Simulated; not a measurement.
# Charge state +1 of H_i (bond centre, by F) in InF3 (R-3c)

Aim: the structure, spin and electronic states of H_i (bond centre, by F) in InF3 (R-3c) with charge +1. The model is a cell of 64 host atoms with 1 H put in.

Method: plane-wave PAW DFT, PBEsol; relaxation and single points of a defect supercell at fixed charge in a uniform background.

## Step 1: Set-up

The cell holds 65 atoms: 16 In, 48 F and 1 H. Its edges and angles: a = 11.500 Å, b = 11.500 Å, c = 11.500 Å, α = 55.9°, β = 55.9°, γ = 55.9°. It derives from InF3 (space group R-3c). Nearest the centre at fractional (0.276, 0.349, 0.688): H65 at 0.00 Å, F16 at 1.02 Å, In10 at 1.06 Å, F15 at 2.30 Å, F12 at 2.30 Å, F14 at 2.37 Å, F11 at 2.37 Å, In57 at 2.98 Å. The cell carries charge +1.

The host's dielectric constants go in as inputs: (2.34, 2.34, 2.39) for the electrons alone, (6.02, 6.02, 6.89) with the ions, from a response run on this crystal (DFPT, PBEsol) at that run's own cell.

The cell's shortest repeat is 10.8 Å.

## Step 2: Geometry, PBEsol

Each atom starts 0.05 Å or so off its site in a random direction. Forces are taken at one point at (¼, ¼, ¼). The cell holds 1 electron fewer than the neutral one, with a uniform background that keeps it neutral on the whole.

qp1.relax/input.yaml

```yaml
crystal:
  lattice:
    - [5.39353936, 3.1139614, 9.66800456]
    - [-5.39353936, 3.1139614, 9.66800456]
    - [0.0, -6.2279228, 9.66800456]
  atoms:
    - { symbol: In, position: [0.0, 0.0, 0.0] }
    - { symbol: In, position: [0.25, 0.25, 0.25] }
    - { symbol: F, position: [0.43667034, 0.125, 0.31332966] }
    - { symbol: F, position: [0.125, 0.31332966, 0.43667034] }
    - { symbol: F, position: [0.18667034, 0.06332966, 0.375] }
    - { symbol: F, position: [0.375, 0.18667034, 0.06332966] }
    - { symbol: F, position: [0.06332966, 0.375, 0.18667034] }
    - { symbol: F, position: [0.31332966, 0.43667034, 0.125] }
    - { symbol: In, position: [0.0, 0.0, 0.5] }
    - { symbol: In, position: [0.25, 0.25, 0.75] }
    - { symbol: F, position: [0.43667034, 0.125, 0.81332966] }
    - { symbol: F, position: [0.125, 0.31332966, 0.93667034] }
    - { symbol: F, position: [0.18667034, 0.06332966, 0.875] }
    - { symbol: F, position: [0.375, 0.18667034, 0.56332966] }
    - { symbol: F, position: [0.06332966, 0.375, 0.68667034] }
    - { symbol: F, position: [0.31332966, 0.43667034, 0.625] }
    - { symbol: In, position: [0.0, 0.5, 0.0] }
    - { symbol: In, position: [0.25, 0.75, 0.25] }
    - { symbol: F, position: [0.43667034, 0.625, 0.31332966] }
    - { symbol: F, position: [0.125, 0.81332966, 0.43667034] }
    - { symbol: F, position: [0.18667034, 0.56332966, 0.375] }
    - { symbol: F, position: [0.375, 0.68667034, 0.06332966] }
    - { symbol: F, position: [0.06332966, 0.875, 0.18667034] }
    - { symbol: F, position: [0.31332966, 0.93667034, 0.125] }
    - { symbol: In, position: [0.0, 0.5, 0.5] }
    - { symbol: In, position: [0.25, 0.75, 0.75] }
    - { symbol: F, position: [0.43667034, 0.625, 0.81332966] }
    - { symbol: F, position: [0.125, 0.81332966, 0.93667034] }
    - { symbol: F, position: [0.18667034, 0.56332966, 0.875] }
    - { symbol: F, position: [0.375, 0.68667034, 0.56332966] }
    - { symbol: F, position: [0.06332966, 0.875, 0.68667034] }
    - { symbol: F, position: [0.31332966, 0.93667034, 0.625] }
    - { symbol: In, position: [0.5, 0.0, 0.0] }
    - { symbol: In, position: [0.75, 0.25, 0.25] }
    - { symbol: F, position: [0.93667034, 0.125, 0.31332966] }
    - { symbol: F, position: [0.625, 0.31332966, 0.43667034] }
    - { symbol: F, position: [0.68667034, 0.06332966, 0.375] }
    - { symbol: F, position: [0.875, 0.18667034, 0.06332966] }
    - { symbol: F, position: [0.56332966, 0.375, 0.18667034] }
    - { symbol: F, position: [0.81332966, 0.43667034, 0.125] }
    - { symbol: In, position: [0.5, 0.0, 0.5] }
    - { symbol: In, position: [0.75, 0.25, 0.75] }
    - { symbol: F, position: [0.93667034, 0.125, 0.81332966] }
    - { symbol: F, position: [0.625, 0.31332966, 0.93667034] }
    - { symbol: F, position: [0.68667034, 0.06332966, 0.875] }
    - { symbol: F, position: [0.875, 0.18667034, 0.56332966] }
    - { symbol: F, position: [0.56332966, 0.375, 0.68667034] }
    - { symbol: F, position: [0.81332966, 0.43667034, 0.625] }
    - { symbol: In, position: [0.5, 0.5, 0.0] }
    - { symbol: In, position: [0.75, 0.75, 0.25] }
    - { symbol: F, position: [0.93667034, 0.625, 0.31332966] }
    - { symbol: F, position: [0.625, 0.81332966, 0.43667034] }
    - { symbol: F, position: [0.68667034, 0.56332966, 0.375] }
    - { symbol: F, position: [0.875, 0.68667034, 0.06332966] }
    - { symbol: F, position: [0.56332966, 0.875, 0.18667034] }
    - { symbol: F, position: [0.81332966, 0.93667034, 0.125] }
    - { symbol: In, position: [0.5, 0.5, 0.5] }
    - { symbol: In, position: [0.75, 0.75, 0.75] }
    - { symbol: F, position: [0.93667034, 0.625, 0.81332966] }
    - { symbol: F, position: [0.625, 0.81332966, 0.93667034] }
    - { symbol: F, position: [0.68667034, 0.56332966, 0.875] }
    - { symbol: F, position: [0.875, 0.68667034, 0.56332966] }
    - { symbol: F, position: [0.56332966, 0.875, 0.68667034] }
    - { symbol: F, position: [0.81332966, 0.93667034, 0.625] }
    - { symbol: H, position: [0.276073, 0.348927, 0.6875] }
  host:
    repeats: [2, 2, 2]
    atoms:
      - { symbol: In, position: [0.0, 0.0, 0.0] }
      - { symbol: In, position: [0.5, 0.5, 0.5] }
      # ... 6 more atoms of the perfect host
total_charge: 1
basis:
  ecutwfc: 420
  xc_grid: 2
hamiltonian:
  xc: pbesol
kpoints:
  mp_grid: { grid: [1, 1, 1], shift: [0.25, 0.25, 0.25] }
scf:
  occupations: { method: fixed }
  max_iter: 60
output:
  forces: true
  charged_corrections:
    epsilon: [2.34, 2.34, 2.39]
    static_epsilon: [6.02, 6.02, 6.89]
    defect_position: [0.276073, 0.348927, 0.6875]
relax:
  f_tol: 0.02
  max_steps: 80
  random_displacement: { amplitude: 0.05, seed: 1274 }
checkpoint:
  write: "../qp1.relax.run"
  compress: false
  write_wavefunctions: true
  write_every: 100000
```

Launch:

```bash
> dft run input.yaml --threads 4 --pin off --max-ram 7536MiB --backend cpu --events-out ev --progress --plain --runs-dir out
```

Numbers of over 12 decimals in the logs are rounded to 6 here.

Output:

```text
[... repeated set-up lines and file paths are left out, and long positions are rounded to six places ...]
Engine: dft, x86_64-unknown-linux-gnu
Pseudopotentials: kind: paw
Pseudopotential: In, paw, valence charge 13, recommended cutoff 420 eV (normal), In.paw
Pseudopotential: F, paw, valence charge 7, recommended cutoff 420 eV (normal), F.paw
Pseudopotential: H, paw, valence charge 1, recommended cutoff 420 eV (normal), H.paw
Functional definition: PBEsol
  exchange = pbesol_x
  correlation = pbesol_c
Crystal: 65 atoms, lattice volume = 974.261 Å³
Basis set: ecut = 420 eV, 19017 PW (Γ), exchange–correlation on 160×160×160 points (8 copies of the dense FFT grid, shifted against one another)
Bands: 337, of which v1, the nominal top of the filled ones, is band 272 counted from 1 (271 counted from 0)
Symmetry: 1 space group operations
k-points: 1
Non-local potential: In, projectors of the file, l = 0: 2, l = 1: 2, l = 2: 2, l = 3: 2
Non-local potential: F, projectors of the file, l = 0: 2, l = 1: 2, l = 2: 1
Non-local potential: H, projectors of the file, l = 0: 2, l = 1: 1
PAW form: soft (Blöchl's): semilocal exchange-correlation on the pseudo side does not see the compensation charge
PAW frozen core: In, regenerated for the run's functional, and the local potential with it (the file was generated under x = pbe(κ = 0.804, μ = 0.219515), c = pbe(β = 0.066725))
PAW frozen core: F, regenerated for the run's functional, and the local potential with it (the file was generated under x = pbe(κ = 0.804, μ = 0.219515), c = pbe(β = 0.066725))
PAW one-centre angular grid: In, 590 points (default); XC on 64 Gauss nodes
PAW one-centre angular grid: F, 110 points (default); XC on 64 Gauss nodes
PAW one-centre angular grid: H, 110 points (default); XC on 64 Gauss nodes
Initial density: superposition of atomic densities (neutral atoms scaled as one to the charged cell's electrons: chi_scale 0, normalization atom), corrected by the library's trained network
Initial wavefunctions: pseudopotential atomic-orbital guess
Functional: x = pbesol(κ = 0.804, μ = 0.123457), c = pbesol(β = 0.046)
SCF iter   1: F=—  HF=-126862.569200 eV  |F-HF|=—  |Δ(HF+E_count)|=         —  Δρ=1.22e-2  dr2=1.73e0  ethr=1.77e-3  ⟨swp⟩=5.0  Hψ=1358  notcnv=0  defer=63
preconditioner: auto → Resta (q_TF=auto, 2.476 Å⁻¹)  ε∞=3.4  [insulator: Δε(μ)=3.604 eV  Ē_g=18.068 eV  n_scr=258 (ndim 8)  ℏωp=27.7 eV  f_vac=0.220  ε∞_Penn≈3.4]
SCF iter   2: F=—  HF=-126862.068637 eV  |F-HF|=—  |Δ(HF+E_count)|=   5.01e-1  Δρ=4.30e-3  dr2=3.72e-1  ethr=3.18e-4  ⟨swp⟩=3.0  Hψ=639  notcnv=0  defer=63
SCF iter   3: F=—  HF=-126861.946737 eV  |F-HF|=—  |Δ(HF+E_count)|=   1.22e-1  Δρ=2.17e-3  dr2=9.88e-2  ethr=6.84e-5  ⟨swp⟩=3.0  Hψ=639  notcnv=0  defer=63
SCF iter   4: F=—  HF=-126861.906336 eV  |F-HF|=—  |Δ(HF+E_count)|=   4.04e-2  Δρ=8.80e-4  dr2=8.28e-3  ethr=1.82e-5  ⟨swp⟩=3.0  Hψ=556  notcnv=0  defer=63
SCF iter   5: F=—  HF=-126861.904168 eV  |F-HF|=—  |Δ(HF+E_count)|=   2.17e-3  Δρ=5.58e-4  dr2=2.27e-3  ethr=1.52e-6  ⟨swp⟩=2.0  Hψ=637  notcnv=0  defer=63
SCF iter   6: F=—  HF=-126861.903866 eV  |F-HF|=—  |Δ(HF+E_count)|=   3.02e-4  Δρ=1.64e-4  dr2=2.45e-4  ethr=4.17e-7  ⟨swp⟩=3.0  Hψ=555  notcnv=0  defer=63
SCF iter   7: F=—  HF=-126861.903928 eV  |F-HF|=—  |Δ(HF+E_count)|=   6.14e-5  Δρ=4.37e-5  dr2=2.13e-5  ethr=4.50e-8  ⟨swp⟩=3.0  Hψ=493  notcnv=0  defer=63
SCF iter   8: F=-126861.903947 eV  HF=-126861.903952 eV  |F-HF|=5.42e-6  |Δ(HF+E_count)|=   2.47e-5  Δρ=4.06e-5  dr2=9.78e-6  ethr=1.84e-9  ⟨swp⟩=4.0  Hψ=1080  notcnv=0
SCF 1 converged in 8 iterations: F = -126861.903947 eV  dr2 = 9.78e-6
  greatest PAW one-centre occupation: 0.993 electrons in one spin orbital (limit 2), on the In atom at site 8 (counted from 0), in its partial waves of l = 2
relax step   1: F+E_penalty+E_count = -126861.90394686 eV  Δ(F+E_penalty+E_count) = +0.000e0 eV  max|allowed force component| = 2.396e1 eV/Å  Δτ_max = 0.0000 Å  (8 SCF iters, dr2 threshold 1.00e-5 eV, accepted)
[... the SCF cycles and remarks between the steps are left out from here to the last step ...]
relax step   2: F+E_penalty+E_count = -126868.48040721 eV  Δ(F+E_penalty+E_count) = -6.576e0 eV  max|allowed force component| = 8.159e0 eV/Å  Δτ_max = 0.1590 Å  (7 SCF iters, dr2 threshold 1.00e-4 eV, accepted)
relax step   3: F+E_penalty+E_count = -126870.62142685 eV  Δ(F+E_penalty+E_count) = -2.141e0 eV  max|allowed force component| = 3.175e0 eV/Å  Δτ_max = 0.1465 Å  (7 SCF iters, dr2 threshold 1.00e-4 eV, accepted)
relax step   4: F+E_penalty+E_count = -126871.57763743 eV  Δ(F+E_penalty+E_count) = -9.562e-1 eV  max|allowed force component| = 8.991e-1 eV/Å  Δτ_max = 0.1946 Å  (6 SCF iters, dr2 threshold 1.00e-4 eV, accepted)
relax step   5: F+E_penalty+E_count = -126871.93807970 eV  Δ(F+E_penalty+E_count) = -3.604e-1 eV  max|allowed force component| = 7.938e-1 eV/Å  Δτ_max = 0.1949 Å  (6 SCF iters, dr2 threshold 6.48e-5 eV, accepted)
relax step   6: F+E_penalty+E_count = -126872.16683038 eV  Δ(F+E_penalty+E_count) = -2.288e-1 eV  max|allowed force component| = 7.801e-1 eV/Å  Δτ_max = 0.1953 Å  (6 SCF iters, dr2 threshold 5.05e-5 eV, accepted)
relax step   7: F+E_penalty+E_count = -126872.38139427 eV  Δ(F+E_penalty+E_count) = -2.146e-1 eV  max|allowed force component| = 1.768e0 eV/Å  Δτ_max = 0.1953 Å  (5 SCF iters, dr2 threshold 1.00e-4 eV, accepted)
relax step   8: F+E_penalty+E_count = -126872.64938552 eV  Δ(F+E_penalty+E_count) = -2.680e-1 eV  max|allowed force component| = 1.662e0 eV/Å  Δτ_max = 0.2000 Å  (6 SCF iters, dr2 threshold 1.00e-4 eV, accepted)
relax step   9: F+E_penalty+E_count = -126872.86978536 eV  Δ(F+E_penalty+E_count) = -2.204e-1 eV  max|allowed force component| = 6.141e-1 eV/Å  Δτ_max = 0.1947 Å  (6 SCF iters, dr2 threshold 1.00e-4 eV, accepted)
relax step  10: F+E_penalty+E_count = -126872.94642618 eV  Δ(F+E_penalty+E_count) = -7.664e-2 eV  max|allowed force component| = 6.044e-1 eV/Å  Δτ_max = 0.2000 Å  (6 SCF iters, dr2 threshold 5.15e-5 eV, accepted)
relax step  11: F+E_penalty+E_count = -126872.98709028 eV  Δ(F+E_penalty+E_count) = -4.066e-2 eV  max|allowed force component| = 2.024e-1 eV/Å  Δτ_max = 0.1112 Å  (5 SCF iters, dr2 threshold 4.99e-5 eV, accepted)
relax step  12: F+E_penalty+E_count = -126872.99852644 eV  Δ(F+E_penalty+E_count) = -1.144e-2 eV  max|allowed force component| = 6.064e-2 eV/Å  Δτ_max = 0.0552 Å  (6 SCF iters, dr2 threshold 4.59e-6 eV, accepted)
relax step  13: F+E_penalty+E_count = -126873.00228613 eV  Δ(F+E_penalty+E_count) = -3.760e-3 eV  max|allowed force component| = 1.006e-1 eV/Å  Δτ_max = 0.0628 Å  (8 SCF iters, accepted)
relax step  14: F+E_penalty+E_count = -126873.01798423 eV  Δ(F+E_penalty+E_count) = -1.570e-2 eV  max|allowed force component| = 2.364e-1 eV/Å  Δτ_max = 0.1813 Å  (8 SCF iters, dr2 threshold 9.08e-7 eV, accepted)
relax step  15: F+E_penalty+E_count = -126873.17572078 eV  Δ(F+E_penalty+E_count) = -1.577e-1 eV  max|allowed force component| = 5.572e-1 eV/Å  Δτ_max = 0.2000 Å  (6 SCF iters, dr2 threshold 5.59e-5 eV, accepted)
relax step  16: F+E_penalty+E_count = -126873.33344347 eV  Δ(F+E_penalty+E_count) = -1.577e-1 eV  max|allowed force component| = 3.389e-1 eV/Å  Δτ_max = 0.1950 Å  (5 SCF iters, dr2 threshold 1.00e-4 eV, accepted)
relax step  17: F+E_penalty+E_count = -126873.42326580 eV  Δ(F+E_penalty+E_count) = -8.982e-2 eV  max|allowed force component| = 5.970e-2 eV/Å  Δτ_max = 0.1566 Å  (7 SCF iters, dr2 threshold 4.25e-5 eV, accepted)
relax step  18: F+E_penalty+E_count = -126873.42501727 eV  Δ(F+E_penalty+E_count) = -1.751e-3 eV  max|allowed force component| = 5.571e-2 eV/Å  Δτ_max = 0.0396 Å  (8 SCF iters, accepted)
SCF iter   1: F=—  HF=-126873.426939 eV  |F-HF|=—  |Δ(HF+E_count)|=         —  Δρ=8.24e-4  dr2=1.97e-3  ethr=4.73e-6  ⟨swp⟩=5.0  Hψ=849  notcnv=0  defer=63
SCF iter   2: F=—  HF=-126873.426427 eV  |F-HF|=—  |Δ(HF+E_count)|=   5.11e-4  Δρ=3.80e-4  dr2=3.49e-4  ethr=3.61e-7  ⟨swp⟩=2.0  Hψ=533  notcnv=0  defer=61
SCF iter   3: F=—  HF=-126873.426405 eV  |F-HF|=—  |Δ(HF+E_count)|=   2.27e-5  Δρ=6.91e-5  dr2=2.51e-5  ethr=6.41e-8  ⟨swp⟩=2.0  Hψ=452  notcnv=0  defer=57
SCF iter   4: F=—  HF=-126873.426001 eV  |F-HF|=—  |Δ(HF+E_count)|=   4.04e-4  Δρ=3.88e-5  dr2=1.02e-5  ethr=4.62e-9  ⟨swp⟩=3.0  Hψ=554  notcnv=0  defer=57
SCF iter   5: F=—  HF=-126873.425999 eV  |F-HF|=—  |Δ(HF+E_count)|=   1.86e-6  Δρ=8.14e-6  dr2=7.32e-7  ethr=1.87e-9  ⟨swp⟩=3.0  Hψ=553  notcnv=0  defer=57
SCF iter   6: F=—  HF=-126873.425999 eV  |F-HF|=—  |Δ(HF+E_count)|=   1.71e-7  Δρ=4.58e-6  dr2=1.33e-7  ethr=1.35e-10  ⟨swp⟩=3.0  Hψ=554  notcnv=0  defer=57
SCF iter   7: F=-126873.425999 eV  HF=-126873.425999 eV  |F-HF|=8.73e-11  |Δ(HF+E_count)|=   8.48e-9  Δρ=1.77e-6  dr2=2.21e-8  ethr=1.84e-11  ⟨swp⟩=4.0  Hψ=950  notcnv=0
SCF 19 converged in 7 iterations: F = -126873.425999 eV  dr2 = 2.21e-8
relax step  19: F+E_penalty+E_count = -126873.42599934 eV  Δ(F+E_penalty+E_count) = -9.821e-4 eV  max|allowed force component| = 5.689e-3 eV/Å  Δτ_max = 0.0182 Å  (7 SCF iters, accepted)
NSCF: frozen V_eff on 1 k-points
the band table was solved once a step of the walk had ended and its energy, with any forces and stress, was formed, with the checks that follow a solve (1374 applications of the Hamiltonian). They found nothing against the state; [...]
SCF converged after 7 iterations
Free energy (F): -126873.425999 eV
Harris-Foulkes:  -126873.425999 eV  (|F-HF|=8.73e-11)
Internal energy: -126873.425999 eV  (E = F + TS)
E sigma→0 (E₀):  -126873.425999 eV
Fermi energy:    0.981979 eV
--- Per-component energies (eV) ---
  E_band       = -3425.666548
  E_kinetic    = 13802.318003
  E_local      = -52992.440458  (includes V_loc(G=0)·N_el)
  E_nonlocal   = 9529.966235
  E_hartree    = 20412.692416
  E_xc         = -7120.711289
  E_vxc        = -6382.629083  (∫ρ·V_xc dr)
  E_paw        = -74776.865799  (= ΣΔE_a)
  E_vpaw       = -8208.358686  (= ΣTr[D̂ρ^β])
  E_aug_tail   = 0.097377  (compensation charges beyond the density's cutoff)
  E_ewald      = -35734.294171
  E_core_change = 5.811687  (= ΣΔE_core)
  E_smearing   = -0.000000  (= −TS)
  E_closure    = -0.000000  (closes the sum)
  E_deformation_potential = 11.278786  (in the stress; not in F)
  Σ components = -126873.425999   (vs F -126873.425999, Δ=0.00e0)
--- Forces (eV/Å), atoms counted from 1 ---
  atom   1  In    -0.00127197     0.00346150     0.00321647
  atom   2  In     0.00093374     0.00263409     0.00084522
  [... 7 atoms left out ...]
  atom  10  In    -0.00039738     0.00368250     0.00168834
  atom  11  F      0.00266500    -0.00205821     0.00385142
  atom  12  F     -0.00137276    -0.00347800    -0.00014457
  atom  13  F     -0.00050216    -0.00167792    -0.00091537
  atom  14  F      0.00147711    -0.00092362    -0.00063225
  atom  15  F     -0.00289132     0.00147044    -0.00303986
  atom  16  F      0.00244333    -0.00238711    -0.00403824
  [... 19 atoms left out ...]
  atom  36  F      0.00094353     0.00181090    -0.00055497
  [... 20 atoms left out ...]
  atom  57  In    -0.00191235    -0.00568878     0.00002544
  [... 7 atoms left out ...]
  atom  65  H      0.00169311     0.00124246    -0.00214950
  max |Σ_I F_I| component: 1.03e-4 eV/Å
--- Charged-cell corrections in eV (Makov–Payne, q = +1.000 e, ε = [6.020, 6.020, 6.890]) ---
  F (periodic)     = -126873.425999  (uncorrected; the corrections below are reported, never added to it)
  E_corr1          = +0.333087  (monopole, q²α_M/2ε̄L, of the cell on which ε is isotropic)
  F Makov-Payne    = -126873.092912  (F + E_corr1; no measured alignment; for a localised charge, not one spread in a band: unchecked)
  no potential alignment in this run, which stands beside a crystal: run the host's input off dft write-host-input, and read the two finished runs by dft place-levels (neither reads a slab, a wire or a sheet, whose cell leaves a vacuum)
--- Band table (eV) ---
  k-point 0: bands = ["-21.0030", "-19.9972", "-19.2133", "-19.1317", [... 329 left out ...] "14.7052", "14.8449", "14.9885", "15.0268"]
--- Relaxed structure (19 steps of the walk, 19 accepted, 0 SCFs on fresh bases) ---
  F+E_penalty+E_count = -126873.42599934 eV   max|allowed force component| = 5.689e-3 eV/Å
  atoms:
    - { symbol: In, position: [0.000336, -0.005565, 0.000416] }
    - { symbol: In, position: [0.250989, 0.247035, 0.249747] }
    [... 7 atoms left out ...]
    - { symbol: In, position: [0.248358, 0.237840, 0.757487] }
    - { symbol: F, position: [0.434509, 0.128277, 0.814149] }
    - { symbol: F, position: [0.119902, 0.311542, 0.938007] }
    - { symbol: F, position: [0.191663, 0.049892, 0.876928] }
    - { symbol: F, position: [0.379618, 0.187635, 0.564089] }
    - { symbol: F, position: [0.071180, 0.375703, 0.683327] }
    - { symbol: F, position: [0.304880, 0.444342, 0.661111] }
    [... 19 atoms left out ...]
    - { symbol: F, position: [0.614228, 0.310775, 0.440311] }
    [... 20 atoms left out ...]
    - { symbol: In, position: [0.516214, 0.499743, 0.489653] }
    [... 7 atoms left out ...]
    - { symbol: H, position: [0.250676, 0.497445, 0.748978] }
```

It took 2 min on 4 threads of Intel Xeon 6975P-C (Granite Rapids), shared host; peak memory 2.2 GiB; 7.3 min of CPU time.

Relaxation path:

| step | energy less that of the first step (eV) | largest force component (eV/Å) |
| --- | --- | --- |
| 1 | 0.0000 | 23.9564 |
| 2 | -6.5765 | 8.1594 |
| 3 | -8.7175 | 3.1751 |
| 4 | -9.6737 | 0.8991 |
| 5 | -10.0341 | 0.7938 |
| 6 | -10.2629 | 0.7801 |
| 7 | -10.4774 | 1.7680 |
| 8 | -10.7454 | 1.6621 |
| 9 | -10.9658 | 0.6141 |
| 10 | -11.0425 | 0.6044 |
| 11 | -11.0831 | 0.2024 |
| 12 | -11.0946 | 0.0606 |
| 13 | -11.0983 | 0.1006 |
| 14 | -11.1140 | 0.2364 |
| 15 | -11.2718 | 0.5572 |
| 16 | -11.4295 | 0.3389 |
| 17 | -11.5193 | 0.0597 |
| 18 | -11.5211 | 0.0557 |
| 19 | -11.5221 | 0.0057 |

The atoms that moved most (Å, from the sites as typed, ahead of the random displacement, the mean shift of all atoms taken out):

| atom | dx | dy | dz | length |
| --- | --- | --- | --- | --- |
| H65 | -0.941 | 0.000 | 1.785 | 2.018 |
| F29 | 0.118 | 0.228 | -0.397 | 0.473 |
| F16 | -0.090 | -0.228 | 0.342 | 0.420 |
| In17 | -0.055 | -0.114 | -0.110 | 0.168 |
| F53 | 0.131 | 0.098 | 0.000 | 0.164 |
| In57 | 0.086 | 0.114 | 0.054 | 0.152 |
| F40 | -0.100 | -0.098 | -0.056 | 0.151 |
| F36 | -0.048 | -0.064 | -0.094 | 0.123 |

The largest force component ends at 0.0057 eV/Å, within the tolerance of 0.02 eV/Å. The energy fell by 11.52 eV, counted from the randomly displaced start.

Neighbours of H65 at the end:

| atom | distance (Å) |
| --- | --- |
| F16 | 1.158 |
| F29 | 1.159 |
| F12 | 2.508 |
| F30 | 2.509 |
| In17 | 2.832 |
| In57 | 2.832 |
| F59 | 2.866 |
| F47 | 2.866 |

Among the atoms that came to bonding distance: F29–H65 1.16 Å (from 3.52).

(Part 1 of 2 ends here.)

[Logs are printed without paths, hosts, clocks, repeated set-up lines and the standing remarks that a program may print on its own settings, such as how far it seeks lower states.]

[Hosts, paths, dates, database ids (printed as entryN), source tags and the programs' standing remarks are cut or masked in the printed files.]

[A defect's name tells the site on which it was built; relaxed atoms can leave that site.]

[For some hosts the program warned that the k-mesh of the response run may be too coarse for force constants and the static dielectric constant; such warnings are not shown here.]
